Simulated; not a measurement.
In doubt: one-shot GW on d or f shells is unsure, so the values of those runs are not to be relied on.

GaCuSe2 (I-42d), computed twice by G0W0.

```yaml
crystal:
  lattice:
    - [-2.80955, 2.80955, 5.51300]
    - [2.80955, -2.80955, 5.51300]
    - [2.80955, 2.80955, -5.51300]
  atoms:
    - { symbol: Ga, position: [0.50000, 0.50000, 0.00000] }
    - { symbol: Ga, position: [0.25000, 0.75000, 0.50000] }
    - { symbol: Cu, position: [0.00000, 0.00000, 0.00000] }
    - { symbol: Cu, position: [0.75000, 0.25000, 0.50000] }
    - { symbol: Se, position: [0.37500, 0.37562, 0.50062] }
    - { symbol: Se, position: [0.62438, 0.12500, 0.99938] }
    - { symbol: Se, position: [0.87500, 0.87438, 0.49938] }
    - { symbol: Se, position: [0.12562, 0.62500, 0.00062] }
```

The cell and positions come from the Crystallography Open Database and are kept as given unless a step says otherwise.

The first (start PBE, 4×4×4 mesh, 1035 empty bands, screening to 190 eV, PAW set soft_1 files; 1 × NVIDIA H100 80GB HBM3 (shared by 6 runs) with 3 threads of AMD EPYC 7R13 (Zen 3), shared host) gave, on its mesh: starting gap 0.23 eV, G0W0 gap 0.65 eV, RPA ε∞ (mean) 75.82, 7.5 min.

Q: The second changes empty bands from 1035 to 170 and screening cutoff (eV) from 190.0 to 57. What does it give?

It gave: starting gap 0.23 eV, G0W0 gap 1.04 eV, RPA ε∞ (mean) 76.09, 60 s. The G0W0 gap moves by +0.38 eV, +0.00 eV from the start and +0.38 eV from the correction. Σc changes by +0.04 eV at the valence top and +0.43 eV at the conduction bottom, and Σx − Vxc between them by +0.00 eV.

Limits: not at the basis limit; mesh may overstate the screening; d shell near the gap, gap tends to lie low; no spin-orbit coupling; coarse k mesh.

[Paths, hosts, dates, memory and timing lines, banners, echoed tables and standing remarks are left out of the program output.]

[Logs are printed without paths, hosts, clocks, repeated set-up lines and the standing remarks that a program may print on its own settings, such as how far it seeks lower states.]

[Runs of the session that timed out or met a known fault of the program may be left out.]

[Cells called generated may have been cut or substituted from an entry of the Crystallography Open Database or the Materials Project.]

[Hosts, paths, dates, database ids (printed as entryN), source tags and the programs' standing remarks are cut or masked in the printed files.]
